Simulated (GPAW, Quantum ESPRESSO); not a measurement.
# Cl K-edge XANES of ZrCl (P-3m1), part 2 of 2

Do two independent programs agree on the Cl K edge of ZrCl (P-3m1)? The same cell and functional are run with XSpectra and with GPAW.

Quantum ESPRESSO 7.5 and GPAW 26.7.0; core-hole supercells, plane-wave PAW LDA.

So far. Step 8 (Spectrum with XCH, Cl atom 3 (Quantum ESPRESSO)): The total-energy difference is 2826.81 eV. One term is added: -17.80 eV, since the hole is spin-paired here and a spin-polarised one costs that much less in the free atom (computed apart). The photon energy is then 2809.01 eV. The functional leaves an error in such absolute values: in the free atom LDA prices this hole 9.7 eV below PBE (computed apart), and PBE is itself good to a few eV.

## Step 11: Spectrum without a core hole, Cl atom 3 (GPAW)

This cheap baseline ignores the attraction of the hole: it shows the absorber's empty states as they are in the ground state. The data set with a hole of occupation 0 only carries the core orbital.

xas.py reads:

```python
import numpy as np
from ase import Atoms
from ase.parallel import parprint, paropen
from gpaw import GPAW, PW, FermiDirac, Mixer, MixerDif, setup_paths
from gpaw.test import gen
setup_paths.insert(0, '.')
gen('Cl', name='nch1s', xcname='LDA', corehole=(1, 0, 0), write_xml=True)
from gpaw.mpi import world
world.barrier()

atoms = Atoms('Zr2Cl2',
    cell=[[3.34721105, 0, 0],
     [-1.67360552, 2.8987698, 0],
     [0, 0, 9.5681473]],
    scaled_positions=[[0.33333333, 0.66666667, 0.36887481],
     [0.66666667, 0.33333333, 0.63112519],
     [0.33333333, 0.66666667, 0.8190517],
     [0.66666667, 0.33333333, 0.1809483]],
    pbc=True)
atoms.calc = calc = GPAW(legacy_gpaw=True, mode=PW(500), xc='LDA', setups={2: 'nch1s'},
    kpts={'size': (12, 12, 4), 'gamma': True}, occupations=FermiDirac(0.1),
    charge=0, mixer=Mixer(0.1, 5, 50), maxiter=150,
    convergence={'density': 0.0001}, txt='scf.txt')
energy = atoms.get_potential_energy() + calc.get_reference_energy()
ef = calc.get_fermi_level()
out = dict(energy=energy, fermi=ef, forces=atoms.get_forces().tolist())
parprint(f'all-electron energy {energy:.4f} eV, Fermi level {ef:.4f} eV')
ev = np.array([[calc.get_eigenvalues(k, s) for k in range(len(calc.get_ibz_k_points()))] for s in range(calc.get_number_of_spins())])
out['homo'], out['lumo'], out['counts'] = ev[ev < ef].max(), ev[ev > ef].min(), sorted(set((ev < ef).sum((0, 2)).tolist()))
out['filled'] = (ev[:, 0] < ef).sum(1).tolist()

from ase.units import Ha
from gpaw.xas import dipole_matrix_elements
nb = int(calc.get_number_of_electrons() / 2) + 68
top, nb = nb, nb + 8 + nb // 12
nscf = calc.fixed_density(kpts={'size': (7, 7, 2), 'gamma': True}, nbands=nb,
    convergence={'bands': top, 'eigenstates': 1e-5}, maxiter=60, txt='nscf.txt')
cell = atoms.cell.array
ops = [cell.T @ U.T @ np.linalg.inv(cell.T) for U in nscf.wfs.kd.symmetry.op_scc]
E = np.arange(-25, 34, 0.1)
fwhm = np.interp(E, [4, 25], [0.9, 3.5])
Y, X, zero, highest = 0, 0, 1e9, 1e9
for spin in range(nscf.get_number_of_spins()):
    wfs = nscf.wfs
    A = dipole_matrix_elements(wfs.setups[2])
    eps = np.zeros((wfs.kd.nibzkpts, nb))
    d = np.zeros((3, A.shape[1], wfs.kd.nibzkpts, nb), complex)
    for kpt in wfs.kpt_u:
        if kpt.s == spin and 2 in kpt.P_ani:
            eps[kpt.k] = kpt.eps_n * Ha
            d[:, :, kpt.k] = (kpt.weight * wfs.nspins / 2) ** 0.5 * np.inner(A, kpt.P_ani[2])
    world.sum(eps)
    world.sum(d)
    T = np.einsum('amkn,bmkn->abkn', d, d.conj()).real
    T = sum(np.einsum('ai,ijkn,bj->abkn', R, T, R) for R in ops) / len(ops)
    empty = eps > ef
    zero, highest = min(zero, eps[empty].min()), min(highest, eps[:, top - 1].min())
    lines = [(eps, T, empty)] if spin == 0 else lines + [(eps, T, empty)]
for eps, T, empty in lines:
    f = np.einsum('aakn->akn', T).reshape(3, -1)
    x = eps.ravel() - zero
    w = np.interp(x, E, fwhm) / 2.35482
    g = np.exp(-0.5 * ((E[:, None] - x) / w) ** 2) / (w * (2 * np.pi) ** 0.5)
    Y = Y + (f * empty.ravel()) @ g.T
    X = X + (f * ~empty.ravel()) @ g.T
out.update(E=E.round(2).tolist(), xas=Y.tolist(), xes=X.tolist(), zero=zero, valid=highest - zero, nk=len(eps), nb=nb)
for i in range(0, len(E), 10):
    parprint(f'{E[i]:7.2f}', *(f'{v:10.3e}' for v in Y[:, i]))
import json
with paropen('out.json', 'w') as f:
    json.dump(out, f)
```

On the command line:

```
> OMP_NUM_THREADS=1 mpirun -n 4 gpaw python xas.py
```

The Cl K spectrum, Cl atom 3, no core hole (energy from the lowest empty level; intensity scaled to a mean of 1 over the first 20 eV; polarised curves are means over the symmetry-equivalent atoms):

```
E (eV)  isotropic  ε ⊥ c  ε ∥ c
 -2.00       0.00   0.00   0.00
 -1.25       0.00   0.00   0.00
 -0.50       0.03   0.03   0.03
  0.25       0.27   0.32   0.18
  1.00       0.85   1.12   0.31
  1.75       0.63   0.72   0.44
  2.50       1.21   1.05   1.54
  3.25       1.79   1.65   2.06
  4.00       1.31   1.18   1.58
  4.75       0.44   0.40   0.52
  5.50       0.77   0.70   0.89
  6.25       1.23   0.86   1.98
  7.00       1.15   0.69   2.07
  7.75       1.09   1.00   1.28
  8.50       1.48   1.57   1.31
  9.25       1.48   1.72   0.99
 10.00       1.36   1.69   0.72
 10.75       1.14   1.42   0.58
 11.50       0.91   1.09   0.56
 12.25       0.84   0.94   0.64
 13.00       0.80   0.84   0.72
 13.75       0.75   0.74   0.79
 14.50       0.73   0.66   0.86
 15.25       0.73   0.65   0.91
 16.00       0.78   0.69   0.95
 16.75       0.86   0.77   1.04
 17.50       0.96   0.86   1.14
 18.25       1.04   0.97   1.18
 19.00       1.10   1.09   1.13
 19.75       1.12   1.17   1.03
 20.50       1.08   1.17   0.91
 21.25       1.02   1.11   0.84
 22.00       0.97   1.03   0.85
 22.75       0.96   0.99   0.91
 23.50       0.97   0.97   0.95
 24.25       0.97   0.97   0.97
 25.00       0.98   0.99   0.98
 25.75       1.00   1.00   1.02
 26.50       1.02   1.00   1.07
 27.25       1.02   0.98   1.11
 28.00       1.02   0.96   1.14
 28.75       1.02   0.95   1.17
 29.50       1.03   0.94   1.21
 30.25       1.03   0.93   1.23
 31.00       1.01   0.91   1.21
 31.75       0.97   0.88   1.15
```

Main maxima below 24 eV (height): 1.2 eV (0.88), 3.4 eV (1.83), 6.5 eV (1.27), 8.8 eV (1.53) and 19.6 eV (1.12). 

The same matrix elements for filled bands give the Cl K emission of Cl atom 3 (ground-state approximation; energy from the lowest empty level, largest value 1):

| E (eV) | emission |
| --- | --- |
| -24.00 | 0.00 |
| -23.25 | 0.00 |
| -22.50 | 0.00 |
| -21.75 | 0.00 |
| -21.00 | 0.00 |
| -20.25 | 0.00 |
| -19.50 | 0.00 |
| -18.75 | 0.00 |
| -18.00 | 0.00 |
| -17.25 | 0.00 |
| -16.50 | 0.00 |
| -15.75 | 0.00 |
| -15.00 | 0.00 |
| -14.25 | 0.00 |
| -13.50 | 0.00 |
| -12.75 | 0.00 |
| -12.00 | 0.00 |
| -11.25 | 0.00 |
| -10.50 | 0.00 |
| -9.75 | 0.00 |
| -9.00 | 0.00 |
| -8.25 | 0.00 |
| -7.50 | 0.02 |
| -6.75 | 0.32 |
| -6.00 | 0.70 |
| -5.25 | 1.00 |
| -4.50 | 0.78 |
| -3.75 | 0.34 |
| -3.00 | 0.02 |
| -2.25 | 0.06 |
| -1.50 | 0.08 |
| -0.75 | 0.05 |
| 0.00 | 0.01 |
| 0.75 | 0.00 |
| 1.50 | 0.00 |
| 2.25 | 0.00 |
| 3.00 | 0.00 |

Emission maxima: -5.4 eV (1.00) and -1.6 eV (0.08).

## Step 12: Reference energy of the supercell (GPAW)

Total energies of two programs can't be mixed, so the cell and mesh of GPAW's hole run get a reference energy of their own.

scf.py reads:

```python
import numpy as np
from ase import Atoms
from ase.parallel import parprint, paropen
from gpaw import GPAW, PW, FermiDirac, Mixer, MixerDif, setup_paths
from gpaw.test import gen
setup_paths.insert(0, '.')
gen('Cl', name='nch1s', xcname='LDA', corehole=(1, 0, 0), write_xml=True)
from gpaw.mpi import world
world.barrier()

atoms = Atoms('Zr6Cl6',
    cell=[[5.02081657, 2.8987698, 0],
     [0, -5.7975396, 0],
     [0, 0, -9.5681473]],
    scaled_positions=[[0, 0.66666667, 0.63112519],
     [0.33333333, 0.33333333, 0.63112519],
     [0.66666667, 0, 0.63112519],
     [0.33333333, 0, 0.36887481],
     [0.66666667, 0.66666667, 0.36887481],
     [0, 0.33333333, 0.36887481],
     [0, 0.66666667, 0.1809483],
     [0.33333333, 0.33333333, 0.1809483],
     [0.66666667, 0, 0.1809483],
     [0.33333333, 0, 0.8190517],
     [0.66666667, 0.66666667, 0.8190517],
     [0, 0.33333333, 0.8190517]],
    pbc=True)
atoms.calc = calc = GPAW(legacy_gpaw=True, mode=PW(500), xc='LDA', setups={6: 'nch1s'},
    kpts={'size': (3, 3, 2), 'gamma': True}, occupations=FermiDirac(0.1),
    charge=0, mixer=Mixer(0.1, 5, 50), maxiter=150,
    convergence={'density': 0.0001}, txt='scf.txt')
energy = atoms.get_potential_energy() + calc.get_reference_energy()
ef = calc.get_fermi_level()
out = dict(energy=energy, fermi=ef, forces=atoms.get_forces().tolist())
parprint(f'all-electron energy {energy:.4f} eV, Fermi level {ef:.4f} eV')
ev = np.array([[calc.get_eigenvalues(k, s) for k in range(len(calc.get_ibz_k_points()))] for s in range(calc.get_number_of_spins())])
out['homo'], out['lumo'], out['counts'] = ev[ev < ef].max(), ev[ev > ef].min(), sorted(set((ev < ef).sum((0, 2)).tolist()))
out['filled'] = (ev[:, 0] < ef).sum(1).tolist()
import json
with paropen('out.json', 'w') as f:
    json.dump(out, f)
```

On the command line:

```
> OMP_NUM_THREADS=1 mpirun -n 4 gpaw python scf.py
```

Reference energy: -661912.355 eV with the cores included.

## Step 13: Spectrum with XCH, Cl atom 3 (GPAW)

The holes are 5.8 Å apart. The excited electron is kept in the cell, where it fills the lowest empty states and screens the hole. After the field has converged, empty bands are computed with the density fixed and the dipole matrix elements are summed.

xas.py: that of step 11 with these lines changed.

```diff
@@ -6,3 +6,3 @@
 setup_paths.insert(0, '.')
-gen('Cl', name='nch1s', xcname='LDA', corehole=(1, 0, 0), write_xml=True)
+gen('Cl', name='fch1s', xcname='LDA', corehole=(1, 0, 1), write_xml=True)
 from gpaw.mpi import world
@@ -10,14 +10,22 @@
 
-atoms = Atoms('Zr2Cl2',
-    cell=[[3.34721105, 0, 0],
-     [-1.67360552, 2.8987698, 0],
-     [0, 0, 9.5681473]],
-    scaled_positions=[[0.33333333, 0.66666667, 0.36887481],
-     [0.66666667, 0.33333333, 0.63112519],
-     [0.33333333, 0.66666667, 0.8190517],
-     [0.66666667, 0.33333333, 0.1809483]],
+atoms = Atoms('Zr6Cl6',
+    cell=[[5.02081657, 2.8987698, 0],
+     [0, -5.7975396, 0],
+     [0, 0, -9.5681473]],
+    scaled_positions=[[0, 0.66666667, 0.63112519],
+     [0.33333333, 0.33333333, 0.63112519],
+     [0.66666667, 0, 0.63112519],
+     [0.33333333, 0, 0.36887481],
+     [0.66666667, 0.66666667, 0.36887481],
+     [0, 0.33333333, 0.36887481],
+     [0, 0.66666667, 0.1809483],
+     [0.33333333, 0.33333333, 0.1809483],
+     [0.66666667, 0, 0.1809483],
+     [0.33333333, 0, 0.8190517],
+     [0.66666667, 0.66666667, 0.8190517],
+     [0, 0.33333333, 0.8190517]],
     pbc=True)
-atoms.calc = calc = GPAW(legacy_gpaw=True, mode=PW(500), xc='LDA', setups={2: 'nch1s'},
-    kpts={'size': (12, 12, 4), 'gamma': True}, occupations=FermiDirac(0.1),
-    charge=0, mixer=Mixer(0.1, 5, 50), maxiter=150,
+atoms.calc = calc = GPAW(legacy_gpaw=True, mode=PW(500), xc='LDA', setups={6: 'fch1s'},
+    kpts={'size': (3, 3, 2), 'gamma': True}, occupations=FermiDirac(0.1),
+    charge=-1, mixer=Mixer(0.1, 5, 50), maxiter=150,
     convergence={'density': 0.0001}, txt='scf.txt')
@@ -33,5 +41,5 @@
 from gpaw.xas import dipole_matrix_elements
-nb = int(calc.get_number_of_electrons() / 2) + 68
+nb = int(calc.get_number_of_electrons() / 2) + 198
 top, nb = nb, nb + 8 + nb // 12
-nscf = calc.fixed_density(kpts={'size': (7, 7, 2), 'gamma': True}, nbands=nb,
+nscf = calc.fixed_density(kpts={'size': (4, 4, 2), 'gamma': True}, nbands=nb,
     convergence={'bands': top, 'eigenstates': 1e-5}, maxiter=60, txt='nscf.txt')
@@ -39,3 +47,3 @@
 ops = [cell.T @ U.T @ np.linalg.inv(cell.T) for U in nscf.wfs.kd.symmetry.op_scc]
-E = np.arange(-25, 34, 0.1)
+E = np.arange(-6, 34, 0.1)
 fwhm = np.interp(E, [4, 25], [0.9, 3.5])
@@ -44,3 +52,3 @@
     wfs = nscf.wfs
-    A = dipole_matrix_elements(wfs.setups[2])
+    A = dipole_matrix_elements(wfs.setups[6])
     eps = np.zeros((wfs.kd.nibzkpts, nb))
@@ -48,5 +56,5 @@
     for kpt in wfs.kpt_u:
-        if kpt.s == spin and 2 in kpt.P_ani:
+        if kpt.s == spin and 6 in kpt.P_ani:
             eps[kpt.k] = kpt.eps_n * Ha
-            d[:, :, kpt.k] = (kpt.weight * wfs.nspins / 2) ** 0.5 * np.inner(A, kpt.P_ani[2])
+            d[:, :, kpt.k] = (kpt.weight * wfs.nspins / 2) ** 0.5 * np.inner(A, kpt.P_ani[6])
     world.sum(eps)
```

On the command line:

```
> OMP_NUM_THREADS=1 mpirun -n 4 gpaw python xas.py
```

The Cl K spectrum, Cl atom 3, excited-electron core hole (neutral cell) (energy from the lowest empty level; intensity scaled to a mean of 1 over the first 20 eV; polarised curves are means over the symmetry-equivalent atoms):

```csv
E (eV),isotropic,ε ⊥ c,ε ∥ c
-2.0,0.00,0.00,0.00
-1.4,0.00,0.00,0.00
-0.8,0.01,0.01,0.00
-0.2,0.15,0.20,0.05
0.4,0.53,0.67,0.25
1.0,0.83,1.01,0.47
1.6,0.93,0.72,1.36
2.2,1.42,1.06,2.16
2.8,1.38,1.34,1.45
3.4,1.00,1.06,0.88
4.0,0.55,0.59,0.46
4.6,0.58,0.48,0.77
5.2,1.27,0.93,1.94
5.8,1.53,1.07,2.46
6.4,1.15,0.98,1.49
7.0,1.05,1.19,0.76
7.6,1.39,1.66,0.85
8.2,1.48,1.74,0.95
8.8,1.31,1.58,0.77
9.4,1.09,1.36,0.55
10.0,0.85,1.04,0.47
10.6,0.73,0.84,0.50
11.2,0.71,0.77,0.57
11.8,0.70,0.72,0.67
12.4,0.72,0.70,0.78
13.0,0.77,0.70,0.90
13.6,0.80,0.69,1.00
14.2,0.80,0.68,1.04
14.8,0.83,0.73,1.03
15.4,0.89,0.82,1.04
16.0,0.97,0.90,1.10
16.6,1.02,0.94,1.18
17.2,1.06,0.99,1.22
17.8,1.13,1.09,1.20
18.4,1.19,1.22,1.14
19.0,1.22,1.31,1.05
19.6,1.19,1.31,0.96
20.2,1.11,1.23,0.89
20.8,1.04,1.13,0.88
21.4,1.01,1.04,0.93
22.0,0.99,0.99,1.01
22.6,1.00,0.96,1.07
23.2,1.00,0.95,1.10
23.8,1.01,0.96,1.10
24.4,1.02,0.98,1.10
25.0,1.04,1.00,1.12
25.6,1.06,1.02,1.14
26.2,1.08,1.03,1.18
26.8,1.09,1.02,1.21
27.4,1.09,1.01,1.24
28.0,1.08,1.00,1.25
28.6,1.07,0.98,1.25
29.2,1.05,0.97,1.23
29.8,1.04,0.95,1.20
30.4,1.01,0.94,1.16
31.0,0.99,0.93,1.10
31.6,0.96,0.93,1.04
```

Main maxima below 24 eV (height): 2.4 eV (1.49), 5.7 eV (1.54), 8.0 eV (1.49) and 19.0 eV (1.22). 

The total-energy difference is 2826.24 eV. With the free-atom term of -17.80 eV for this edge, the photon energy is 2808.44 eV.

## Step 14: The two programs side by side

The line shapes differ (Lorentzian half width 0.4 eV up to 4 eV, rising linearly to 1.75 eV at 25 eV (not a setting of the program: the run's 0.4 eV curve was folded afterwards with a further Lorentzian above 4 eV), against Gaussian full width 0.9 eV up to 4 eV, rising linearly to 3.5 eV at 25 eV), so both get a further Gaussian of 1.5 eV full width before they are compared; the Lorentzian tails remain.

```csv
E (eV),XSpectra,GPAW
-2.00,0.08,0.00
-1.25,0.13,0.02
-0.50,0.24,0.15
0.25,0.48,0.44
1.00,0.75,0.77
1.75,1.01,1.08
2.50,1.16,1.24
3.25,1.08,1.05
4.00,0.93,0.78
4.75,0.98,0.89
5.50,1.19,1.22
6.25,1.23,1.26
7.00,1.21,1.22
7.75,1.26,1.33
8.50,1.25,1.33
9.25,1.13,1.14
10.00,0.97,0.90
10.75,0.87,0.76
11.50,0.82,0.72
12.25,0.81,0.73
13.00,0.82,0.76
13.75,0.84,0.79
14.50,0.87,0.83
15.25,0.91,0.88
16.00,0.96,0.96
16.75,1.01,1.03
17.50,1.05,1.10
18.25,1.08,1.16
19.00,1.10,1.19
19.75,1.09,1.16
20.50,1.06,1.09
21.25,1.03,1.03
22.00,1.00,1.00
22.75,1.00,1.00
23.50,1.00,1.01
24.25,1.00,1.02
25.00,1.01,1.04
25.75,1.01,1.06
26.50,1.01,1.08
27.25,1.00,1.08
28.00,1.00,1.08
28.75,0.99,1.06
29.50,0.97,1.04
30.25,0.95,1.02
31.00,0.93,0.99
31.75,0.92,0.96
```

```
                                                                          XSpectra        GPAW
                                                k mesh of the spectrum       6×6×3       4×4×2
                                                           cutoff (eV)         694         500
highest intensity below 16 eV after the common broadening, eV (height)  8.0 (1.27)  8.1 (1.36)
                                    zero, corrected photon energy (eV)      2809.0      2808.4
                                    core time, hole field and spectrum      29 min           -
```

## Step 15: What the core hole does

XSpectra's curves. Both curves are counted from their own zero, so only the shift of weight within the empty states shows.

| E (eV) | no hole | XCH |
| --- | --- | --- |
| -2.0 | 0.05 | 0.05 |
| -1.0 | 0.08 | 0.09 |
| 0.0 | 0.24 | 0.32 |
| 1.0 | 0.70 | 0.77 |
| 2.0 | 0.71 | 1.09 |
| 3.0 | 1.39 | 1.14 |
| 4.0 | 1.31 | 0.70 |
| 5.0 | 0.66 | 0.94 |
| 6.0 | 1.00 | 1.43 |
| 7.0 | 1.24 | 1.07 |
| 8.0 | 1.10 | 1.48 |
| 9.0 | 1.49 | 1.30 |
| 10.0 | 1.45 | 0.87 |
| 11.0 | 1.13 | 0.83 |
| 12.0 | 0.96 | 0.72 |
| 13.0 | 0.88 | 0.84 |
| 14.0 | 0.80 | 0.78 |
| 15.0 | 0.72 | 0.85 |
| 16.0 | 0.82 | 0.99 |
| 17.0 | 0.96 | 1.04 |
| 18.0 | 1.01 | 1.13 |
| 19.0 | 1.09 | 1.33 |
| 20.0 | 1.18 | 1.21 |
| 21.0 | 1.18 | 1.04 |
| 22.0 | 0.96 | 1.02 |
| 23.0 | 1.00 | 1.04 |
| 24.0 | 1.07 | 1.01 |
| 25.0 | 0.96 | 1.25 |
| 26.0 | 1.23 | 1.12 |
| 27.0 | 1.05 | 1.04 |
| 28.0 | 1.07 | 1.17 |
| 29.0 | 1.12 | 1.02 |
| 30.0 | 1.04 | 1.10 |
| 31.0 | 1.09 | 0.92 |
| 32.0 | 0.92 | 0.96 |

With each curve scaled to its own mean, the area from −2 to 6 eV with the hole is 5.9 against 5.5, and the centre of weight from −1 to 20 eV moves by +0.1 eV (first and strongest maxima below 20 eV: 1.3 eV (0.80), 3.6 eV (1.55), 8.7 eV (1.60) and 10.2 eV (1.48) without the hole, 2.4 eV (1.28), 5.9 eV (1.49), 8.0 eV (1.48) and 19.2 eV (1.37) with it); the shape changes all the same, by 24 % r.m.s.

## Step 16: What came out

```
absorber and edge                                     : Cl K, atom 3 of the ground-state input (counted from 1)
surroundings                                          : 3 Zr at 2.64 Å (pyramidal, site symmetry 3m)
highest intensity below 16 eV (XSpectra, narrow line) : 5.9 eV above the zero, height 1.49
photon energy of the zero, with the added terms       : 2809.0 eV (raw 2826.8 eV; LDA puts this hole about 10 eV below PBE, itself good to a few eV)
```

In words: The two programs agree closely: 8 % r.m.s. remains over the first 14 eV after a relative shift of 0.0 eV, and their photon-energy zeros differ by 0.6 eV. In XSpectra the Cl K edge of atom 3, with 3 Zr at 2.64 Å (pyramidal, site symmetry 3m), has its highest intensity of the first 16 eV at 5.9 eV above the zero, near 2815 eV in photon energy (LDA puts this hole about 10 eV below PBE, itself good to a few eV), 1.5 times the mean level of the first 20 eV (Lorentzian half width 0.4 eV). In XSpectra: With each curve scaled to its own mean, the area from −2 to 6 eV with the hole is 5.9 against 5.5, and the centre of weight from −1 to 20 eV moves by +0.1 eV (first and strongest maxima below 20 eV: 1.3 eV (0.80), 3.6 eV (1.55), 8.7 eV (1.60) and 10.2 eV (1.48) without the hole, 2.4 eV (1.28), 5.9 eV (1.49), 8.0 eV (1.48) and 19.2 eV (1.37) with it); the shape changes all the same, by 24 % r.m.s. In GPAW: With each curve scaled to its own mean, the area from −2 to 6 eV with the hole is 6.0 against 5.6, and the centre of weight from −1 to 20 eV moves by +0.1 eV (first and strongest maxima below 20 eV: 1.2 eV (0.88), 3.4 eV (1.83), 6.5 eV (1.27) and 8.8 eV (1.53) without the hole, 2.4 eV (1.49), 5.7 eV (1.54) and 8.0 eV (1.49) with it); the shape changes all the same, by 29 % r.m.s. In XSpectra, at the Cl K edge of atom 3 polarisation matters most near 5.9 eV, where the curves differ by 1.3 on this scale. 3 further runs of this session are left out of this account as redundant. The unit cell's mesh shows no gap over 0.35 eV. That is right for a metallic compound; for a small-gap or correlated insulator it would be the fault of the functional or of the assumed magnetic order, and the hole would be screened too well. The holes are only 5.8 Å apart, so the shape is probably not converged with cell size; no larger cell was run here. Lifetime broadening is put in by hand, and intensities beyond about 20 eV depend on it and on the partial waves. The structure is a computed Materials Project entry and may be a hypothetical form.

[Logs are printed without paths, hosts, clocks, repeated set-up lines and the standing remarks that a program may print on its own settings, such as how far it seeks lower states.]

[Hosts, paths, dates, database ids (printed as entryN), source tags and the programs' standing remarks are cut or masked in the printed files.]

[Lists of maxima count a maximum above −3 eV only where it reaches 4 % of the highest in the window and stands out from its surroundings by 2 % of it (1.5 % where it reaches 55 %); shoulders and weaker maxima are passed over, and of the rest the first, up to two pre-edge ones and the few strongest are named.]
